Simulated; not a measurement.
# Quasiparticle gap of TiNCl (layers cut from the bulk crystal)

Wanted: the gap of TiNCl (layers cut from the bulk crystal) with a many-body correction, and the time that it takes.

Calculated with an electronic-structure code; PBEsol, then G0W0 on it, plane waves, PAW.

### Step 1. The starting structure

The cell holds 6 atoms: 2 Cl, 2 Ti and 2 N. Cell: a = 3.258 Å, b = 3.937 Å, c = 37.500 Å, α = 90.0°, β = 90.0°, γ = 90.0°. It derives from TiNCl. Vacuum lies along c.

The start is a generated structure, not a measured one. At the settings of the band run the largest force is still 0.06 eV/Å. The Coulomb interaction is cut off across the vacuum.

The logs state that the PAW files were generated under PBE.

### Step 2. Relaxation

The structure is relaxed first.

This step: DFT, PBEsol-D3(BJ), plane waves, PAW; PAW set soft_1.

input.yaml reads:

```yaml
crystal:
  lattice:
    - [3.258, 0.0, 0.0]
    - [0.0, 3.937, 0.0]
    - [0.0, 0.0, 37.5]
  atoms:
    - { symbol: Cl, position: [0.0, 0.0, 0.4313335955] }
    - { symbol: Ti, position: [0.5, 0.0, 0.4791919992] }
    - { symbol: "N", position: [0.5, 0.5, 0.4895959996] }
    - { symbol: "N", position: [0.0, 0.0, 0.5104040004] }
    - { symbol: Ti, position: [0.0, 0.5, 0.5208080008] }
    - { symbol: Cl, position: [0.5, 0.5, 0.5686664045] }
  periodic: [true, true, false]
kpoints:
  mp_grid: { grid: [8, 6, 1] }
hamiltonian:
  xc: pbesol
  dispersion: d3bj
  pseudopotentials: { kind: paw, paw: { folder: soft_1 }, xc_functional: pbe }
scf:
  occupations: { method: fermi_dirac, width: 0.02 }
relax:
  f_tol: 0.01
  max_steps: 100
  cell: {}
```

On the command line:

```sh
dft run input.yaml --threads 4 --pin off --max-ram 17510MiB --backend cpu --events-out ev --progress --plain --runs-dir out
```

Numbers of over 12 decimals in the logs are rounded to 6 here.

What it wrote:

```text
Engine: dft, aarch64-unknown-linux-gnu
Pseudopotentials: kind: paw
Pseudopotential: Cl, paw, valence charge 7, recommended cutoff 420 eV (normal), soft_1/Cl.paw
Pseudopotential: Ti, paw, valence charge 12, recommended cutoff 420 eV (normal), soft_1/Ti.paw
Pseudopotential: N, paw, valence charge 5, recommended cutoff 420 eV (normal), soft_1/N.paw
Functional definition: PBEsol
  exchange = pbesol_x
  correlation = pbesol_c
Crystal: 6 atoms, lattice volume = 481.003 Å³
Basis set: ecut = 420 eV, 9495 PW (Γ), exchange–correlation on 48×54×512 points (8 copies of the dense FFT grid, shifted against one another)
Bands: 30, of which v1, the nominal top of the filled ones, is band 24 counted from 1 (23 counted from 0)
Symmetry: 8 space group operations
Space group: Pmmn (ITA 59), of the structure as read, at distance tolerance 7.8e-5 Å
k-points: 20 of 48
Non-local potential: Cl, projectors of the file, l = 0: 2, l = 1: 2, l = 2: 1
Non-local potential: Ti, projectors of the file, l = 0: 3, l = 1: 2, l = 2: 3, l = 3: 1
Non-local potential: N, projectors of the file, l = 0: 2, l = 1: 2, l = 2: 1
PAW form: soft (Blöchl's): semilocal exchange-correlation on the pseudo side does not see the compensation charge
PAW frozen core: Cl, regenerated for the run's functional, and the local potential with it (the file was generated under x = pbe(κ = 0.804, μ = 0.219515), c = pbe(β = 0.066725))
PAW frozen core: Ti, regenerated for the run's functional, and the local potential with it (the file was generated under x = pbe(κ = 0.804, μ = 0.219515), c = pbe(β = 0.066725))
PAW frozen core: N, regenerated for the run's functional, and the local potential with it (the file was generated under x = pbe(κ = 0.804, μ = 0.219515), c = pbe(β = 0.066725))
PAW one-centre angular grid: Cl, 110 points (default); XC on 64 Gauss nodes
PAW one-centre angular grid: Ti, 590 points (default); XC on 64 Gauss nodes
PAW one-centre angular grid: N, 110 points (default); XC on 64 Gauss nodes
Initial density: superposition of atomic densities (neutral atoms: chi_scale 0, normalization atom)
Initial wavefunctions: pseudopotential atomic-orbital guess
Functional: x = pbesol(κ = 0.804, μ = 0.123457), c = pbesol(β = 0.046)
SCF iter   1: F=—  HF=-7844.665241 eV  |F-HF|=—  |Δ(HF+E_count)|=         —  Δρ=7.06e-2  dr2=3.17e1  ethr=3.10e-3  ⟨swp⟩=11.8  Hψ=4221  notcnv=0
preconditioner: auto → Resta (q_TF=auto, 1.858 Å⁻¹)  ε∞=2.0  [insulator: Δε(μ)=2.157 eV  Ē_g=9.608 eV  σ=0.020 eV  W_gap=1.00  n_scr=44 (ndim 8)  ℏωp=9.6 eV  f_vac=0.774  D(μ)=0.00/eV (n_scr^D=0)  ε∞_Penn≈2.0  vacuum switching on, ρ_ref=6.7e-3 e/Å³]
SCF iter   2: F=—  HF=-7842.308142 eV  |F-HF|=—  |Δ(HF+E_count)|=    2.36e0  Δρ=8.34e-2  dr2=3.74e1  ethr=3.10e-3  ⟨swp⟩=5.5  Hψ=1909  notcnv=0  defer=36
preconditioner: auto → LDOS  [insulator: Δε(μ)=0.131 eV  Ē_g=7.164 eV  σ=0.020 eV  W_gap=0.92  n_scr=44 (ndim 8)  ℏωp=9.6 eV  f_vac=0.775  D(μ)=0.41/eV (n_scr^D=4)  ε∞_Penn≈2.8  β→1.0]
SCF iter   3: F=—  HF=-7837.409994 eV  |F-HF|=—  |Δ(HF+E_count)|=    4.90e0  Δρ=1.29e-2  dr2=9.21e-1  ethr=3.10e-3  ⟨swp⟩=5.0  Hψ=1879  notcnv=0  defer=13
SCF iter   4: F=—  HF=-7837.260317 eV  |F-HF|=—  |Δ(HF+E_count)|=   1.50e-1  Δρ=4.02e-3  dr2=2.27e-1  ethr=1.92e-3  ⟨swp⟩=4.1  Hψ=1374  notcnv=0  defer=28
SCF iter   5: F=—  HF=-7837.259779 eV  |F-HF|=—  |Δ(HF+E_count)|=   5.38e-4  Δρ=4.52e-3  dr2=2.10e-1  ethr=4.73e-4  ⟨swp⟩=4.4  Hψ=1402  notcnv=0  defer=28
SCF iter   6: F=—  HF=-7837.228335 eV  |F-HF|=—  |Δ(HF+E_count)|=   3.14e-2  Δρ=2.67e-3  dr2=6.20e-2  ethr=4.38e-4  ⟨swp⟩=2.1  Hψ=852  notcnv=0  defer=30
SCF iter   7: F=—  HF=-7837.219619 eV  |F-HF|=—  |Δ(HF+E_count)|=   8.72e-3  Δρ=7.84e-4  dr2=4.36e-3  ethr=1.29e-4  ⟨swp⟩=3.0  Hψ=977  notcnv=0  defer=30
SCF iter   8: F=—  HF=-7837.218817 eV  |F-HF|=—  |Δ(HF+E_count)|=   8.02e-4  Δρ=2.88e-4  dr2=6.69e-4  ethr=9.09e-6  ⟨swp⟩=3.5  Hψ=1219  notcnv=0  defer=30
SCF iter   9: F=—  HF=-7837.218722 eV  |F-HF|=—  |Δ(HF+E_count)|=   9.45e-5  Δρ=3.34e-5  dr2=5.72e-6  ethr=1.39e-6  ⟨swp⟩=3.0  Hψ=1092  notcnv=0  defer=30
SCF iter  10: F=—  HF=-7837.218680 eV  |F-HF|=—  |Δ(HF+E_count)|=   4.19e-5  Δρ=1.52e-5  dr2=1.12e-6  ethr=1.19e-8  ⟨swp⟩=3.4  Hψ=1359  notcnv=0  defer=30
SCF iter  11: F=—  HF=-7837.218680 eV  |F-HF|=—  |Δ(HF+E_count)|=   1.41e-7  Δρ=7.11e-6  dr2=3.54e-7  ethr=2.33e-9  ⟨swp⟩=3.6  Hψ=1357  notcnv=0  defer=30
SCF iter  12: F=-7837.218680 eV  HF=-7837.218680 eV  |F-HF|=2.06e-8  |Δ(HF+E_count)|=   5.01e-8  Δρ=1.73e-6  dr2=2.77e-8  ethr=2.08e-10  ⟨swp⟩=5.4  Hψ=2978  notcnv=0
SCF 1 converged in 12 iterations: F = -7837.218680 eV  dr2 = 2.77e-8
  greatest PAW one-centre occupation: 0.998 electrons in one spin orbital (limit 2), on the Ti atom at site 4 (counted from 0), in its partial waves of l = 0
relax step   1: F+E_penalty+E_count = -7837.21868026 eV  Δ(F+E_penalty+E_count) = +0.000e0 eV  max|allowed force component| = 7.021e-1 eV/Å  Δτ_max = 0.0000 Å  P = -3.331 N/m  Ω = 481.003 Å³  fix = [c, alpha, beta]  reactions: c -0.000 N/m  (12 SCF iters, dr2 threshold 1.00e-7 eV, accepted)
[...]
relax step   2: F+E_penalty+E_count = -7837.25879920 eV  Δ(F+E_penalty+E_count) = -4.012e-2 eV  max|allowed force component| = 1.644e-1 eV/Å  Δτ_max = 0.0165 Å  P = -0.966 N/m  Ω = 472.341 Å³  energy of the carried Pulay correction = +1.365e-3 eV  fix = [c, alpha, beta]  reactions: c -0.000 N/m  (7 SCF iters, dr2 threshold 6.00e-7 eV, accepted)
[...]
relax step   3: F+E_penalty+E_count = -7837.26297646 eV  Δ(F+E_penalty+E_count) = -4.177e-3 eV  max|allowed force component| = 3.113e-2 eV/Å  Δτ_max = 0.0119 Å  P = +0.057 N/m  Ω = 470.386 Å³  energy of the carried Pulay correction = +1.676e-3 eV  fix = [c, alpha, beta]  reactions: c +0.000 N/m  (6 SCF iters, dr2 threshold 6.00e-7 eV, accepted)
[...]
relax step   4: F+E_penalty+E_count = -7837.26332322 eV  Δ(F+E_penalty+E_count) = -3.468e-4 eV  max|allowed force component| = 8.119e-3 eV/Å  Δτ_max = 0.0051 Å  P = +0.062 N/m  Ω = 470.072 Å³  energy of the carried Pulay correction = +1.726e-3 eV  fix = [c, alpha, beta]  reactions: c +0.000 N/m  (6 SCF iters, dr2 threshold 6.06e-8 eV, accepted)
[...]
relax step   5: F+E_penalty+E_count = -7837.26331575 eV  Δ(F+E_penalty+E_count) = +7.473e-6 eV  max|allowed force component| = 7.981e-4 eV/Å  Δτ_max = 0.0006 Å  P = -0.001 N/m  Ω = 470.214 Å³  energy of the carried Pulay correction = +1.704e-3 eV  fix = [c, alpha, beta]  reactions: c -0.000 N/m  (6 SCF iters, dr2 threshold 4.54e-9 eV, accepted)
[...]
relax step   6: F+E_penalty+E_count = -7837.26178374 eV  Δ(F+E_penalty+E_count) = +1.532e-3 eV  max|allowed force component| = 1.220e-3 eV/Å  Δτ_max = 0.0000 Å  P = -0.024 N/m  Ω = 470.214 Å³  fix = [c, alpha, beta]  reactions: c -0.000 N/m  stress off target by 2.43e-2 N/m on what of the cell is left free  SCF on the basis re-selected at this cell (its energy is not comparable with the rows above)  (7 SCF iters)
basis re-selected at this cell: Δ(F+E_penalty+E_count) = +1.532e-3 eV, ΔP = -0.023 N/m vs the last step (what re-selecting the basis moved, of the pressure what is left beyond the Pulay correction that the steps carried, after the strain that the cell walked since its last selection, with what the two solves' SCF thresholds leave and, on support functions, any second-order correction that the steps lacked; it is no m [...]
SCF converged after 7 iterations
Free energy (F): -7837.261784 eV
Harris-Foulkes:  -7837.261784 eV  (|F-HF|=8.64e-11)
Internal energy: -7837.261784 eV  (E = F + TS)
E sigma→0 (E₀):  -7837.261784 eV
Entropy (-TS):   -0.000000 eV (-0.000 meV/atom)
Fermi energy:    -6.095532 eV
--- Per-component energies (eV) ---
  E_band       = -1125.089923
  E_kinetic    = 1121.966226
  E_local      = -129033.547797  (includes V_loc(G=0)·N_el)
  E_nonlocal   = 253.762714
  E_hartree    = 63797.840000
  E_xc         = -562.515382
  E_vxc        = -673.865455  (∫ρ·V_xc dr)
  E_paw        = -3561.041438  (= ΣΔE_a)
  E_vpaw       = -389.086951  (= ΣTr[D̂ρ^β])
  E_aug_tail   = 0.001864  (compensation charges beyond the density's cutoff)
  E_ewald      = 60146.871230
  E_disp       = -1.091032  (pairwise vdW)
  E_core_change = 0.491831  (= ΣΔE_core)
  E_smearing   = -0.000000  (= −TS)
  E_closure    = -0.000000  (closes the sum)
  Σ components = -7837.261784   (vs F -7837.261784, Δ=0.00e0)
--- Forces (eV/Å), atoms counted from 1 ---
  atom   1  Cl     0.00000000     0.00000000    -0.00055631
  atom   2  Ti     0.00000000     0.00000000     0.00122013
  atom   3  N      0.00000000     0.00000000     0.00016555
  atom   4  N      0.00000000     0.00000000    -0.00016555
  atom   5  Ti     0.00000000     0.00000000    -0.00122013
  atom   6  Cl     0.00000000     0.00000000     0.00055631
  max |Σ_I F_I| component: 0.00e0 eV/Å
--- 2D stress c σ (N/m, compression-positive) ---
       -0.024011       0.000000      -0.000000
        0.000000      -0.024333      -0.000000
       -0.000000      -0.000000      -0.000000
  P = ½ c Tr σ = -0.0242 N/m
--- Relaxed structure (5 steps of the walk, 5 accepted, 1 SCFs on fresh bases) ---
  F+E_penalty+E_count = -7837.26178374 eV   max|allowed force component| = 1.220e-3 eV/Å   (the final SCF, on the basis selected at the relaxed cell)
  cell:  # Å, volume = 470.2143 Å³
    - [3.213297, 0, 0]
    - [0, 3.902237, 0]
    - [0, 0, 37.5]
  atoms:
    - { symbol: Cl, position: [0, -1.3848234939586448e-19, 0.431072] }
    - { symbol: Ti, position: [0.5, 2.1333059308407404e-19, 0.479595] }
    - { symbol: N, position: [0.5, 0.5, 0.489629] }
    - { symbol: N, position: [0, 0, 0.510371] }
    - { symbol: Ti, position: [0, 0.5, 0.520405] }
    - { symbol: Cl, position: [0.5, 0.5, 0.568928] }
```

Wall time 59 s (4 threads of Arm Neoverse N1, shared host); peak memory 0.9 GiB; 3.7 min of CPU time.

Step by step:

| step | energy less that of the first step (eV) | largest force component (eV/Å) | volume (Å³) |
| --- | --- | --- | --- |
| 1 | 0.0000 | 0.7021 | 481.00 |
| 2 | -0.0401 | 0.1644 | 472.34 |
| 3 | -0.0443 | 0.0311 | 470.39 |
| 4 | -0.0446 | 0.0081 | 470.07 |
| 5 | -0.0446 | 0.0008 | 470.21 |
| 6* | -0.0431 | 0.0012 | 470.21 |

Relaxation steps marked * repeat the geometry before them on a plane-wave basis chosen anew for their cell, so energy and pressure can jump there.

Forces are held to the 8 operations that the run works with; a distortion that breaks them can't arise in this run.

| cell as run | before | after | change |
| --- | --- | --- | --- |
| a (Å) | 3.258 | 3.213 | -1.4 % |
| b (Å) | 3.937 | 3.902 | -0.9 % |

The atoms that moved most (Å, along periodic axes as changes of fractional coordinates times the final cell, across vacuum about the mean position):

| atom | dx | dy | dz | length |
| --- | --- | --- | --- | --- |
| Ti5 | 0.000 | 0.000 | -0.015 | 0.015 |
| Ti2 | 0.000 | 0.000 | 0.015 | 0.015 |
| Cl6 | 0.000 | 0.000 | 0.010 | 0.010 |
| Cl1 | 0.000 | 0.000 | -0.010 | 0.010 |

Final coordinates:

```xyz
6
Lattice="3.2133 0.0000 0.0000 0.0000 3.9022 0.0000 0.0000 0.0000 37.5000" Properties=species:S:1:pos:R:3
Cl    0.0000    0.0000   16.1652
Ti    1.6066    0.0000   17.9848
N     1.6066    1.9511   18.3611
N     0.0000    0.0000   19.1389
Ti    0.0000    1.9511   19.5152
Cl    1.6066    1.9511   21.3348
```

### Step 3. Bands along the symmetry lines

Levels along a band path and on the mesh show where this functional puts the band edges.

This step: DFT, PBEsol, plane waves, PAW; PAW set soft_1.

The cell differs from the one that the last finished run ended in (c 37.500 → 33.500 Å).

input.yaml reads:

```yaml
crystal:
  lattice:
    - [3.2132973075, 0.0, 0.0]
    - [0.0, 3.9022373204, 0.0]
    - [0.0, 0.0, 33.5]
  atoms:
    - { symbol: Cl, position: [0.0, 0.0, 0.4228414415] }
    - { symbol: Ti, position: [0.5, 0.0, 0.477159103] }
    - { symbol: "N", position: [0.5, 0.5, 0.4883901801] }
    - { symbol: "N", position: [0.0, 0.0, 0.5116098199] }
    - { symbol: Ti, position: [0.0, 0.5, 0.522840897] }
    - { symbol: Cl, position: [0.5, 0.5, 0.5771585585] }
  periodic: [true, true, false]
kpoints:
  mp_grid: { grid: [6, 6, 1] }
  band_path:
    path: [[0, 0, 0], [0.5, 0, 0], [0.5, 0.5, 0], [0, 0.5, 0], [0, 0, 0]]
    npoints: 10
hamiltonian:
  xc: pbesol
  pseudopotentials: { kind: paw, paw: { folder: soft_1 }, xc_functional: pbe }
scf:
  occupations: { method: fermi_dirac, width: 0.02 }
  n_extra_bands: 6
output:
  eigenvalues: true
  forces: true
  stress: true
  write_density: true
  write_potential: true
  elf: true
  volumetric_format: npy
```

What it wrote:

```text
[...]
Crystal: 6 atoms, lattice volume = 420.058 Å³
Basis set: ecut = 420 eV, 8329 PW (Γ), exchange–correlation on 48×54×450 points (8 copies of the dense FFT grid, shifted against one another)
Bands: 30, of which v1, the nominal top of the filled ones, is band 24 counted from 1 (23 counted from 0)
Symmetry: 8 space group operations
[...]
k-points: 16 of 36
[...]
SCF iter   1: F=—  HF=-7843.645398 eV  |F-HF|=—  |Δ(HF+E_count)|=         —  Δρ=7.55e-2  dr2=3.14e1  ethr=3.10e-3  ⟨swp⟩=11.8  Hψ=3453  notcnv=0
[...]
SCF iter  12: F=-7836.166832 eV  HF=-7836.166832 eV  |F-HF|=5.95e-8  |Δ(HF+E_count)|=   8.07e-9  Δρ=3.77e-6  dr2=6.14e-8  ethr=1.09e-10  ⟨swp⟩=10.5  Hψ=4053  notcnv=0
SCF 1 converged in 12 iterations: F = -7836.166832 eV  dr2 = 6.14e-8
[...]
NSCF: frozen V_eff on 41 k-points
WARN: The output density's exchange-correlation potential varies sharply where the density is thin. Do not read a vacuum level from v_tot or v_xc, or from such a field of the output density. On a cell that repeats whose density bears no net charge and no dipole along the vacuum's axis use v_es (v_loc + v_h of the components); under efield.dipole_correction with no amplitude use v_es + v_field, which holds any externa [...]
SCF converged after 12 iterations
Free energy (F): -7836.166832 eV
[...]
Internal energy: -7836.166832 eV  (E = F + TS)
E sigma→0 (E₀):  -7836.166832 eV
Entropy (-TS):   -0.000000 eV (-0.000 meV/atom)
Fermi energy:    -6.095108 eV
[...]
--- Forces (eV/Å), atoms counted from 1 ---
  atom   1  Cl     0.00000000    -0.00000000    -0.06239506
  atom   2  Ti     0.00000000    -0.00000000    -0.03419506
  atom   3  N      0.00000000    -0.00000000    -0.01047591
  atom   4  N     -0.00000000     0.00000000     0.01047591
  atom   5  Ti    -0.00000000     0.00000000     0.03419506
  atom   6  Cl    -0.00000000     0.00000000     0.06239506
  max |Σ_I F_I| component: 6.94e-18 eV/Å
--- 2D stress c σ (N/m, compression-positive) ---
        1.450492       0.000000       0.000000
        0.000000       1.396453       0.000000
        0.000000       0.000000       0.000000
  P = ½ c Tr σ = 1.4235 N/m
--- Band table (eV; the first three rows and the last of 16) ---
  k-point 0: bands = [... 20 lower, -8.6359, -8.1426, -7.2669, -6.3596, -5.8306, -4.6022, -4.2608, -4.0962, ... 2 higher]
  k-point 1: bands = [... 20 lower, -8.4143, -8.1316, -7.5865, -7.2794, -5.2697, -4.5077, -4.3887, -4.2989, ... 2 higher]
  k-point 2: bands = [... 20 lower, -8.3018, -8.2950, -8.0936, -7.8880, -4.8234, -4.7262, -4.4805, -3.9159, ... 2 higher]
  k-point 15: bands = [... 20 lower, -8.8974, -8.8974, -8.5446, -8.5446, -4.3054, -4.3054, -4.1427, -4.1427, ... 2 higher]
```

Elapsed: 18 s, on 4 threads; peak memory 0.86 GiB; 68 s of CPU time.

Numbers from this step:

| Quantity | Value |
| --- | --- |
| filled bands | 24 |
| gap | 0.5290 eV |
| valence top at | Γ |
| conduction bottom at | Γ |
| least direct gap | 0.5290 eV |
| cell height | 33.5 Å |
| thickness between outer atoms | 5.170 Å |
| ionisation potential (top face) | 6.360 eV |
| electron affinity (top face) | 5.831 eV |

Over mesh and path the gap is 0.529 eV, direct, at k = Γ. The program's warnings for this run: xc potential rough in thin density.

The electronic bands at the labelled points (eV, zero at the top of the highest nominally filled band):

| point | band 21 | band 22 | band 23 | band 24 | band 25 | band 26 | band 27 | band 28 |
| --- | --- | --- | --- | --- | --- | --- | --- | --- |
| Γ | -2.28 | -1.78 | -0.91 | 0.00 | 0.53 | 1.76 | 2.10 | 2.26 |
| halfway | -2.17 | -1.67 | -1.63 | -1.49 | 1.74 | 2.09 | 2.15 | 2.23 |
| X | -1.73 | -1.73 | -1.34 | -1.34 | 2.02 | 2.02 | 2.10 | 2.10 |
| halfway | -2.09 | -2.09 | -1.33 | -1.33 | 1.64 | 1.64 | 2.08 | 2.08 |
| S | -2.54 | -2.54 | -2.18 | -2.18 | 2.05 | 2.05 | 2.22 | 2.22 |
| halfway | -2.48 | -2.48 | -1.97 | -1.97 | 1.61 | 1.61 | 2.25 | 2.25 |
| Y | -1.99 | -1.99 | -1.66 | -1.66 | 1.44 | 1.44 | 2.33 | 2.33 |
| halfway | -1.97 | -1.76 | -1.62 | -1.41 | 1.51 | 1.75 | 1.76 | 2.23 |
| Γ | -2.28 | -1.78 | -0.91 | 0.00 | 0.53 | 1.76 | 2.10 | 2.26 |

ELF in the ca plane at fractional y = 0.000, with atoms of Cl and Ti and N within 0.2 Å of it. It is the smooth field of the valence electrons, not physical close to the nuclei.

Ten even steps from '0' (0.00) to '9' (0.88), each cell a mean:
```
00000000000000248997588414865885100000000000
00000000000000136899996222478873000000000000
00000000000000002467762577524520000000000000
00000000000000000001212777830100000000000000
00000000000000000123432788721210000000000000
00000000000000014689984355447741000000000000
00000000000000147998898212688984000000000000
00000000000000258995379425842796100000000000
```
Columns run along c (16.0 Å, from fractional 0.21 to 0.69 of the cell), rows up along a (3.2 Å). Atoms in or near the plane, at fractional coordinates: Cl at (0.42, 0.00), Ti at (0.48, 0.50), N at (0.51, 0.00).

Valence density in the ca plane at fractional y = 0.000, with atoms of Cl and Ti and N within 0.2 Å of it. It is the smooth field of the valence electrons, not physical close to the nuclei.

Ten steps, logarithmic in the rise over the least value, from '0' (0 e/Å³) to '9' (10 e/Å³), each cell a mean:
```
00000000000000001455564323577641000000000000
00000000000000001245553344455421000000000000
00000000000000000123333688643210000000000000
00000000000000000011123799842100000000000000
00000000000000000012223799742110000000000000
00000000000000000234443466544321000000000000
00000000000000001355654333466531000000000000
00000000000000001465564323577642000000000000
```
Columns run along c (16.0 Å, from fractional 0.21 to 0.69 of the cell), rows up along a (3.2 Å). Atoms in or near the plane, at fractional coordinates: Cl at (0.42, 0.00), Ti at (0.48, 0.50), N at (0.51, 0.00).

(Part 1 of 2 ends here.)

[Paths, hosts, dates, memory and timing lines, banners, echoed tables and standing remarks are left out of the program output.]

[Logs are printed without paths, hosts, clocks, repeated set-up lines and the standing remarks that a program may print on its own settings, such as how far it seeks lower states.]

[Runs of the session that timed out or met a known fault of the program may be left out.]

[Cells called generated may have been cut or substituted from an entry of the Crystallography Open Database or the Materials Project.]

[Hosts, paths, dates, database ids (printed as entryN), source tags and the programs' standing remarks are cut or masked in the printed files.]
